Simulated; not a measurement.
# AlP: band edges against volume, part 2 of 3

How does the volume move the gap of AlP?

DFT LDA, scalar-relativistic, plane waves, PAW.

So far, gap on the ground-state mesh (eV): step 2 (run at the given cell) 1.44; step 3 (V/V0 1.06) 1.54; step 5 (smearing width 0.01 eV, V/V0 1.06) 1.54.

The database entry behind the starting cell differs from later determinations by our own check (0.1 to 0.3 % short, probably kX units), so it need not match the best structure at ambient conditions.

## Step 7: Band mesh and path, band mesh 16×16×16, V/V0 1.03

The input, input.yaml:

```yaml
crystal:
  lattice:
    - [0.0, 2.7524869036, 2.7524869036]
    - [2.7524869036, 0.0, 2.7524869036]
    - [2.7524869036, 2.7524869036, 0.0]
  atoms:
    - { symbol: Al, position: [0.0, 0.0, 0.0] }
    - { symbol: P, position: [0.75, 0.75, 0.75] }
kpoints:
  mp_grid: { grid: [8, 8, 8] }
  band_path:
    path:
      - [[0.0, 0.0, 0.0], [-0.5, -0.5, 0.0], [-0.375, -0.375, 0.25]]
      - [[-0.375, 0.0, 0.375], [0.0, 0.0, 0.0], [0.0, 0.0, 0.5], [-0.5, -0.25, 0.25], [-0.5, -0.5, 0.0]]
    npoints: 8
hamiltonian:
  xc: lda
scf:
  occupations: { method: gaussian, width: 0.01 }
  n_extra_bands: 8
output:
  eigenvalues: true
  boltztrap: { nscf_kmesh: [16, 16, 16] }
checkpoint:
  read: start.run
  write: ck
  compress: false
  write_wavefunctions: false
  write_every: 100000
```

On the command line:

```
> dft run input.yaml --threads 4 --pin off --max-ram 8192MiB --backend cpu --events-out ev --progress --plain --runs-dir out
```

Numbers of over 12 decimals in the logs are rounded to 6 here.

Output:

```text
[...]
Crystal: 2 atoms, lattice volume = 41.707 Å³
Basis set: ecut = 420 eV, 869 PW (Γ)
Bands: 12, of which v1, the nominal top of the filled ones, is band 4 counted from 1 (3 counted from 0)
Symmetry: 24 space group operations
[...]
k-points: 29 of 512 (time reversal used)
[...]
E sigma→0 (E₀):  -1240.024699 eV
Fermi energy:    5.378080 eV
[...]
--- Band table (eV; the first three rows and the last of 29) ---
  k-point 0: bands = [-6.7375, 4.6319, 4.6319, 4.6319, 7.5296, 9.0728, 9.0728, 9.0728, ... 4 higher]
  k-point 1: bands = [-6.5692, 3.3905, 4.4861, 4.4861, 8.0372, 9.3493, 9.3493, 9.5053, ... 4 higher]
  k-point 2: bands = [-6.0961, 1.4652, 4.1964, 4.1964, 7.7103, 9.6571, 9.6571, 11.2505, ... 4 higher]
  k-point 28: bands = [-4.4137, -0.2637, 1.5140, 1.8638, 8.8435, 10.3481, 10.6240, 10.7985, ... 4 higher]
[key lines of the parts left out:]
SCF converged after 2 iterations
Free energy (F): -1240.024699 eV
```

Run time: 1.5 s. Hardware: 4 threads of Arm Neoverse V2, shared host; peak memory 0.28 GiB.

## Step 8: Curvature at the band edges, V/V0 1.03

input.yaml, the sections that differ from step 7:

```yaml
kpoints:
  mp_grid: { grid: [8, 8, 8] }
output:
  eigenvalues: true
  eigenstates:
    kpoints:
      - [0.0, -0.5, -0.5]
      - [0.0, -0.496495425, -0.496495425]
      - [0.003504575, -0.5, -0.496495425]
      - [0.003504575, -0.496495425, -0.5]
      - [0.002478109, -0.497521891, -0.495043782]
      - [-0.002478109, -0.497521891, -0.5]
      - [0.002478109, -0.495043782, -0.497521891]
      - [-0.002478109, -0.5, -0.497521891]
      [... 98 more points cut here ...]
# crystal, hamiltonian, scf, checkpoint: as in step 7
```

Output:

```text
[...]
Crystal: 2 atoms, lattice volume = 41.707 Å³
Basis set: ecut = 420 eV, 869 PW (Γ)
Bands: 12, of which v1, the nominal top of the filled ones, is band 4 counted from 1 (3 counted from 0)
Symmetry: 24 space group operations
[...]
k-points: 29 of 512 (time reversal used)
[...]
E sigma→0 (E₀):  -1240.024699 eV
Fermi energy:    5.378080 eV
[...]
--- Band table (eV; the first three rows and the last of 29) ---
  k-point 0: bands = [-6.7375, 4.6319, 4.6319, 4.6319, 7.5296, 9.0728, 9.0728, 9.0728, ... 4 higher]
  k-point 1: bands = [-6.5692, 3.3905, 4.4861, 4.4861, 8.0372, 9.3493, 9.3493, 9.5053, ... 4 higher]
  k-point 2: bands = [-6.0961, 1.4652, 4.1964, 4.1964, 7.7103, 9.6571, 9.6571, 11.2505, ... 4 higher]
  k-point 28: bands = [-4.4137, -0.2637, 1.5140, 1.8638, 8.8435, 10.3481, 10.6240, 10.7985, ... 4 higher]
[key lines of the parts left out:]
SCF converged after 2 iterations
Free energy (F): -1240.024699 eV
```

The job ended after 1.1 s (4 threads; peak memory 0.28 GiB).

At V/V0 = 1.03 the gap is 1.49 eV, from Γ to X, against 1.54 eV (Γ to X) at 1.06.

## Step 9: Another volume, V/V0 0.97

The next volume of the series.

The cell differs from the one that the last finished run ended in (a 3.893 → 3.816 Å, b 3.893 → 3.816 Å, c 3.893 → 3.816 Å).

The input, input.yaml:

```yaml
crystal:
  lattice:
    - [0.0, 2.6979678146, 2.6979678146]
    - [2.6979678146, 0.0, 2.6979678146]
    - [2.6979678146, 2.6979678146, 0.0]
  atoms:
    - { symbol: Al, position: [0.0, 0.0, 0.0] }
    - { symbol: P, position: [0.75, 0.75, 0.75] }
kpoints:
  mp_grid: { grid: [8, 8, 8] }
hamiltonian:
  xc: lda
scf:
  occupations: { method: gaussian, width: 0.02 }
output:
  forces: true
  stress: true
  eigenvalues: true
```

Output:

```text
[...]
Crystal: 2 atoms, lattice volume = 39.277 Å³
Basis set: ecut = 420 eV, 749 PW (Γ)
Bands: 8, of which v1, the nominal top of the filled ones, is band 4 counted from 1 (3 counted from 0)
Symmetry: 24 space group operations
[...]
k-points: 29 of 512 (time reversal used)
[...]
Free energy (F): -1240.036260 eV
[...]
Internal energy: -1240.036260 eV  (E = F + TS)
E sigma→0 (E₀):  -1240.036260 eV
Fermi energy:    5.900519 eV
[...]
--- Stress (GPa, compression-positive) ---
        1.980490      -0.000000      -0.000000
        0.000000       1.980490       0.000000
       -0.000000       0.000000       1.980490
  P = ⅓ Tr σ = 1.9805 GPa (19.805 kbar)
--- Band table (eV; the first three rows and the last of 29) ---
[...]
[key lines of the parts left out:]
SCF converged after 6 iterations
```

Run time: 0.38 s. Hardware: 4 threads; peak memory 0.27 GiB.

The run ends at a pressure of 1.98 GPa.

## Step 10: Band mesh and path, band mesh 16×16×16, V/V0 0.97

input.yaml, the sections that differ from step 9:

```yaml
kpoints:
  mp_grid: { grid: [8, 8, 8] }
  band_path:
    path:
      - [[0.0, 0.0, 0.0], [-0.5, -0.5, 0.0], [-0.375, -0.375, 0.25]]
      - [[-0.375, 0.0, 0.375], [0.0, 0.0, 0.0], [0.0, 0.0, 0.5], [-0.5, -0.25, 0.25], [-0.5, -0.5, 0.0]]
    npoints: 8
scf:
  occupations: { method: gaussian, width: 0.01 }
  n_extra_bands: 8
output:
  eigenvalues: true
  boltztrap: { nscf_kmesh: [16, 16, 16] }
checkpoint:
  read: start.run
  write: ck
  compress: false
  write_wavefunctions: false
  write_every: 100000
# crystal, hamiltonian: as in step 9
```

Output:

```text
[...]
Crystal: 2 atoms, lattice volume = 39.277 Å³
Basis set: ecut = 420 eV, 749 PW (Γ)
Bands: 12, of which v1, the nominal top of the filled ones, is band 4 counted from 1 (3 counted from 0)
Symmetry: 24 space group operations
[...]
k-points: 29 of 512 (time reversal used)
[...]
Fermi energy:    5.900516 eV
[...]
--- Band table (eV; the first three rows and the last of 29) ---
  k-point 0: bands = [-6.5028, 5.2115, 5.2115, 5.2115, 8.6212, 9.7353, 9.7353, 9.7353, ... 4 higher]
  k-point 1: bands = [-6.3226, 3.9532, 5.0572, 5.0572, 8.9707, 10.0276, 10.0276, 10.3343, ... 4 higher]
  k-point 2: bands = [-5.8135, 1.9385, 4.7532, 4.7532, 8.5345, 10.3247, 10.3247, 12.2183, ... 4 higher]
  k-point 28: bands = [-3.9581, 0.1638, 1.8687, 2.2455, 9.4349, 11.2238, 11.2413, 11.5844, ... 4 higher]
[key lines of the parts left out:]
SCF converged after 2 iterations
Free energy (F): -1240.036260 eV
```

Wall time 1.4 s (4 threads); peak memory 0.28 GiB; 5 s of CPU time.

The electronic bands at the labelled points (eV, zero at the Fermi level of the run; v1 is the highest filled band, c1 the lowest empty one):

```csv
point,v3,v2,v1,c1,c2,c3,c4
Γ,-0.69,-0.69,-0.69,2.72,3.83,3.83,3.83
halfway,-3.63,-2.04,-2.04,2.06,3.31,6.42,6.42
X,-6.16,-2.88,-2.88,0.69,1.63,10.49,10.49
halfway,-6.07,-3.50,-2.78,1.08,2.40,9.34,9.72
U,-5.86,-4.29,-2.49,1.59,4.37,7.81,8.10
jump to K,-5.86,-4.29,-2.49,1.59,4.37,7.81,8.10
halfway,-4.21,-2.73,-1.12,3.62,4.53,4.79,5.52
Γ,-0.69,-0.69,-0.69,2.72,3.83,3.83,3.83
halfway,-3.96,-1.15,-1.15,2.63,4.42,4.42,6.32
L,-6.42,-1.48,-1.48,2.11,4.05,4.05,7.48
halfway,-6.04,-3.40,-2.24,3.19,3.78,6.21,7.02
W,-5.74,-4.03,-3.65,3.53,5.32,5.34,5.68
halfway,-5.98,-3.47,-3.32,1.82,2.80,8.00,8.39
X,-6.16,-2.88,-2.88,0.69,1.63,10.49,10.49
```

The electronic bands as a text plot (rows in eV, shown from -6.4 to 3.8 only):

```
    3.6 |++++            +      ++++++++            +++  ++
    3.2 | +++ ++              ++     +   ++          ++++  +
    2.8 |+   +  ++      +   ++        +++  ++       +       ++
    2.3 |              +                     ++++ ++          +
    1.9 |     ++  +++ +    +                     +           + ++
    1.5 |       ++   +   ++                                   +
    1.1 |         +    ++                                      +
    0.6 |          ++++                                         +
    0.2 |
   -0.2 |
   -0.7 |**                        ********
   -1.1 | ***                   ***  *  *  ****
   -1.5 |    *                **   **          ******
   -1.9 |  ** **            **   **      **          *
   -2.4 |       **        **       **               * *
   -2.8 |    *    ********      *          *         * *        *
   -3.2 |             *          **                   * *    ***
   -3.6 |     **       **     **                       * *****
   -4.1 |                *  **  *           *           *****
   -4.5 |       **        **
   -4.9 |                     **             **
   -5.4 |         *         **
   -5.8 |          **    ***                   *       *******
   -6.2 |            ****                       *******       ***
         Γ           X  U|K            Γ         L        W     X
```

The path shows an indirect gap of 1.38 eV (valence top at Γ, conduction bottom at X). The least direct gap is 3.41 eV.

## Step 11: Effective masses, V/V0 0.97

input.yaml, the sections that differ from step 10:

```yaml
kpoints:
  mp_grid: { grid: [8, 8, 8] }
output:
  eigenvalues: true
  eigenstates:
    kpoints:
      - [0.0, -0.5, -0.5]
      - [0.0, -0.496564841, -0.496564841]
      - [0.003435159, -0.5, -0.496564841]
      - [0.003435159, -0.496564841, -0.5]
      - [0.002429024, -0.497570976, -0.495141951]
      - [-0.002429024, -0.497570976, -0.5]
      - [0.002429024, -0.495141951, -0.497570976]
      - [-0.002429024, -0.5, -0.497570976]
      [... 98 more points cut here ...]
# crystal, hamiltonian, scf, checkpoint: as in step 10
```

Output:

```text
[...]
Crystal: 2 atoms, lattice volume = 39.277 Å³
Basis set: ecut = 420 eV, 749 PW (Γ)
Bands: 12, of which v1, the nominal top of the filled ones, is band 4 counted from 1 (3 counted from 0)
Symmetry: 24 space group operations
[...]
k-points: 29 of 512 (time reversal used)
[...]
Fermi energy:    5.900516 eV
[...]
--- Band table (eV; the first three rows and the last of 29) ---
  k-point 0: bands = [-6.5028, 5.2115, 5.2115, 5.2115, 8.6212, 9.7353, 9.7353, 9.7353, ... 4 higher]
  k-point 1: bands = [-6.3226, 3.9532, 5.0572, 5.0572, 8.9707, 10.0276, 10.0276, 10.3343, ... 4 higher]
  k-point 2: bands = [-5.8135, 1.9385, 4.7532, 4.7532, 8.5345, 10.3247, 10.3247, 12.2183, ... 4 higher]
  k-point 28: bands = [-3.9581, 0.1638, 1.8687, 2.2455, 9.4349, 11.2238, 11.2413, 11.5844, ... 4 higher]
[key lines of the parts left out:]
SCF converged after 2 iterations
Free energy (F): -1240.036260 eV
```

Wall time 1 s (4 threads); peak memory 0.27 GiB.

At V/V0 = 0.97 the gap is 1.38 eV, from Γ to X, against 1.49 eV (Γ to X) at 1.03.

## Step 12: Another volume, V/V0 0.94

The next volume of the series.

The cell differs from the one that the last finished run ended in (a 3.816 → 3.776 Å, b 3.816 → 3.776 Å, c 3.816 → 3.776 Å).

The input, input.yaml:

```yaml
crystal:
  lattice:
    - [0.0, 2.6698619393, 2.6698619393]
    - [2.6698619393, 0.0, 2.6698619393]
    - [2.6698619393, 2.6698619393, 0.0]
  atoms:
    - { symbol: Al, position: [0.0, 0.0, 0.0] }
    - { symbol: P, position: [0.75, 0.75, 0.75] }
kpoints:
  mp_grid: { grid: [8, 8, 8] }
hamiltonian:
  xc: lda
scf:
  occupations: { method: gaussian, width: 0.02 }
output:
  forces: true
  stress: true
  eigenvalues: true
```

Output:

```text
[...]
Crystal: 2 atoms, lattice volume = 38.062 Å³
Basis set: ecut = 420 eV, 725 PW (Γ)
Bands: 8, of which v1, the nominal top of the filled ones, is band 4 counted from 1 (3 counted from 0)
Symmetry: 24 space group operations
[...]
k-points: 29 of 512 (time reversal used)
[...]
Free energy (F): -1240.009120 eV
[...]
Internal energy: -1240.009120 eV  (E = F + TS)
E sigma→0 (E₀):  -1240.009120 eV
Fermi energy:    6.184552 eV
[...]
--- Stress (GPa, compression-positive) ---
        5.262691       0.000000      -0.000000
       -0.000000       5.262691       0.000000
       -0.000000       0.000000       5.262691
  P = ⅓ Tr σ = 5.2627 GPa (52.627 kbar)
--- Band table (eV; the first three rows and the last of 29) ---
[...]
[key lines of the parts left out:]
SCF converged after 6 iterations
```

The job ended after 0.37 s (4 threads; peak memory 0.28 GiB).

The run ends at a pressure of 5.26 GPa.

## Step 13: Bands over the whole zone, band mesh 16×16×16, V/V0 0.94

input.yaml, the sections that differ from step 12:

```yaml
kpoints:
  mp_grid: { grid: [8, 8, 8] }
  band_path:
    path:
      - [[0.0, 0.0, 0.0], [-0.5, -0.5, 0.0], [-0.375, -0.375, 0.25]]
      - [[-0.375, 0.0, 0.375], [0.0, 0.0, 0.0], [0.0, 0.0, 0.5], [-0.5, -0.25, 0.25], [-0.5, -0.5, 0.0]]
    npoints: 8
scf:
  occupations: { method: gaussian, width: 0.01 }
  n_extra_bands: 8
output:
  eigenvalues: true
  boltztrap: { nscf_kmesh: [16, 16, 16] }
checkpoint:
  read: start.run
  write: ck
  compress: false
  write_wavefunctions: false
  write_every: 100000
# crystal, hamiltonian: as in step 12
```

Output:

```text
[...]
Crystal: 2 atoms, lattice volume = 38.062 Å³
Basis set: ecut = 420 eV, 725 PW (Γ)
Bands: 12, of which v1, the nominal top of the filled ones, is band 4 counted from 1 (3 counted from 0)
Symmetry: 24 space group operations
[...]
k-points: 29 of 512 (time reversal used)
[...]
Fermi energy:    6.184550 eV
[...]
--- Band table (eV; the first three rows and the last of 29) ---
  k-point 0: bands = [-6.3753, 5.5280, 5.5280, 5.5280, 9.2112, 10.0941, 10.0941, 10.0941, ... 4 higher]
  k-point 1: bands = [-6.1888, 4.2580, 5.3692, 5.3692, 9.4545, 10.3949, 10.3949, 10.8070, ... 4 higher]
  k-point 2: bands = [-5.6602, 2.1954, 5.0579, 5.0579, 8.9754, 10.6850, 10.6850, 12.7460, ... 4 higher]
  k-point 28: bands = [-3.7097, 0.3979, 2.0622, 2.4539, 9.7560, 11.5771, 11.6922, 12.0058, ... 4 higher]
[key lines of the parts left out:]
SCF converged after 2 iterations
Free energy (F): -1240.009120 eV
```

It took 1.4 s on 4 threads; peak memory 0.27 GiB; 4.9 s of CPU time.

Electronic bands along the path, in eV, zero at the Fermi level of the run; v1 is the highest filled band, c1 the lowest empty one:

```csv
point,v3,v2,v1,c1,c2,c3,c4
Γ,-0.66,-0.66,-0.66,3.03,3.91,3.91,3.91
halfway,-3.62,-2.05,-2.05,2.09,3.36,6.57,6.57
X,-6.24,-2.91,-2.91,0.66,1.65,10.79,10.79
halfway,-6.14,-3.56,-2.81,1.07,2.44,9.55,9.95
U,-5.92,-4.39,-2.51,1.59,4.45,7.96,8.31
jump to K,-5.92,-4.39,-2.51,1.59,4.45,7.96,8.31
halfway,-4.23,-2.76,-1.09,3.75,4.63,4.89,5.68
Γ,-0.66,-0.66,-0.66,3.03,3.91,3.91,3.91
halfway,-3.99,-1.13,-1.13,2.79,4.50,4.50,6.56
L,-6.54,-1.46,-1.46,2.26,4.09,4.09,7.60
halfway,-6.13,-3.44,-2.26,3.24,3.87,6.34,7.17
W,-5.79,-4.12,-3.73,3.57,5.39,5.51,5.82
halfway,-6.05,-3.53,-3.38,1.82,2.86,8.18,8.59
X,-6.24,-2.91,-2.91,0.66,1.65,10.79,10.79
```

The electronic bands as a text plot (rows in eV, shown from -6.5 to 3.9 only):

```
    3.7 |++              +      ++++++++            +++  ++
    3.3 | +++ ++              ++     +  ++++         ++++  +
    2.8 |+   +          +   ++        ++    +       +       ++
    2.4 |       ++     +                     +++++++          +
    2.0 |     ++  +++ +    +                                 + ++
    1.5 |       ++   +   ++                                   +
    1.1 |         +    ++                                      +
    0.6 |          ++++                                         +
    0.2 |
   -0.2 |
   -0.7 |**                      **********
   -1.1 | ***                   *    *  *  ****
   -1.5 |    *                **   **          ******
   -2.0 |  ** **            **   **      **          *
   -2.4 |       **       ***       **               * *
   -2.8 |    *    *******       *          *         * *        *
   -3.3 |             *          **                   * *    ***
   -3.7 |     **       **     **                       * *****
   -4.1 |                *  **  *           *           *****
   -4.6 |       **        **
   -5.0 |                     **             **
   -5.5 |         *         **
   -5.9 |          **   ****                   *       *******
   -6.3 |            ***                        *******       ***
         Γ           X  U|K            Γ         L        W     X
```

The path shows an indirect gap of 1.31 eV (valence top at Γ, conduction bottom at X). The least direct gap is 3.57 eV.

## Step 14: Curvature at the band edges, V/V0 0.94

input.yaml, the sections that differ from step 13:

```yaml
kpoints:
  mp_grid: { grid: [8, 8, 8] }
output:
  eigenvalues: true
  eigenstates:
    kpoints:
      - [0.0, -0.5, -0.5]
      - [0.0, -0.496600626, -0.496600626]
      - [0.003399374, -0.5, -0.496600626]
      - [0.003399374, -0.496600626, -0.5]
      - [0.00240372, -0.49759628, -0.495192559]
      - [-0.00240372, -0.49759628, -0.5]
      - [0.00240372, -0.495192559, -0.49759628]
      - [-0.00240372, -0.5, -0.49759628]
      [... 98 more points cut here ...]
# crystal, hamiltonian, scf, checkpoint: as in step 13
```

Output:

```text
[...]
Crystal: 2 atoms, lattice volume = 38.062 Å³
Basis set: ecut = 420 eV, 725 PW (Γ)
Bands: 12, of which v1, the nominal top of the filled ones, is band 4 counted from 1 (3 counted from 0)
Symmetry: 24 space group operations
[...]
k-points: 29 of 512 (time reversal used)
[...]
Fermi energy:    6.184550 eV
[...]
--- Band table (eV; the first three rows and the last of 29) ---
  k-point 0: bands = [-6.3753, 5.5280, 5.5280, 5.5280, 9.2112, 10.0941, 10.0941, 10.0941, ... 4 higher]
  k-point 1: bands = [-6.1888, 4.2580, 5.3692, 5.3692, 9.4545, 10.3949, 10.3949, 10.8070, ... 4 higher]
  k-point 2: bands = [-5.6602, 2.1954, 5.0579, 5.0579, 8.9754, 10.6850, 10.6850, 12.7460, ... 4 higher]
  k-point 28: bands = [-3.7097, 0.3979, 2.0622, 2.4539, 9.7560, 11.5771, 11.6922, 12.0058, ... 4 higher]
[key lines of the parts left out:]
SCF converged after 2 iterations
Free energy (F): -1240.009120 eV
```

It took 1 s on 4 threads; peak memory 0.28 GiB; 3.5 s of CPU time.

At V/V0 = 0.94 the gap is 1.31 eV, from Γ to X, against 1.38 eV (Γ to X) at 0.97.

## Step 15: Another volume, V/V0 0.9

The next volume of the series.

The cell differs from the one that the last finished run ended in (a 3.776 → 3.721 Å, b 3.776 → 3.721 Å, c 3.776 → 3.721 Å).

The input, input.yaml:

```yaml
crystal:
  lattice:
    - [0.0, 2.6314413177, 2.6314413177]
    - [2.6314413177, 0.0, 2.6314413177]
    - [2.6314413177, 2.6314413177, 0.0]
  atoms:
    - { symbol: Al, position: [0.0, 0.0, 0.0] }
    - { symbol: P, position: [0.75, 0.75, 0.75] }
kpoints:
  mp_grid: { grid: [8, 8, 8] }
hamiltonian:
  xc: lda
scf:
  occupations: { method: gaussian, width: 0.02 }
output:
  forces: true
  stress: true
  eigenvalues: true
```

Output:

```text
[...]
Crystal: 2 atoms, lattice volume = 36.443 Å³
Basis set: ecut = 420 eV, 725 PW (Γ)
Bands: 8, of which v1, the nominal top of the filled ones, is band 4 counted from 1 (3 counted from 0)
Symmetry: 24 space group operations
[...]
k-points: 29 of 512 (time reversal used)
[...]
Free energy (F): -1239.930317 eV
[...]
Internal energy: -1239.930317 eV  (E = F + TS)
E sigma→0 (E₀):  -1239.930317 eV
Fermi energy:    6.590225 eV
[...]
--- Stress (GPa, compression-positive) ---
       10.510487      -0.000000      -0.000000
        0.000000      10.510487       0.000000
       -0.000000       0.000000      10.510487
  P = ⅓ Tr σ = 10.5105 GPa (105.105 kbar)
--- Band table (eV; the first three rows and the last of 29) ---
[...]
[key lines of the parts left out:]
SCF converged after 6 iterations
```

The job ended after 0.37 s (4 threads; peak memory 0.27 GiB; 1 s of CPU time).

The run ends at a pressure of 10.51 GPa.

[end of part 2 of 3]

[Launcher and loader lines and one remark on files are left out of these logs.]

[Logs are printed without paths, hosts, clocks, repeated set-up lines and the standing remarks that a program may print on its own settings, such as how far it seeks lower states.]

[Hosts, paths, dates, database ids (printed as entryN), source tags and the programs' standing remarks are cut or masked in the printed files.]
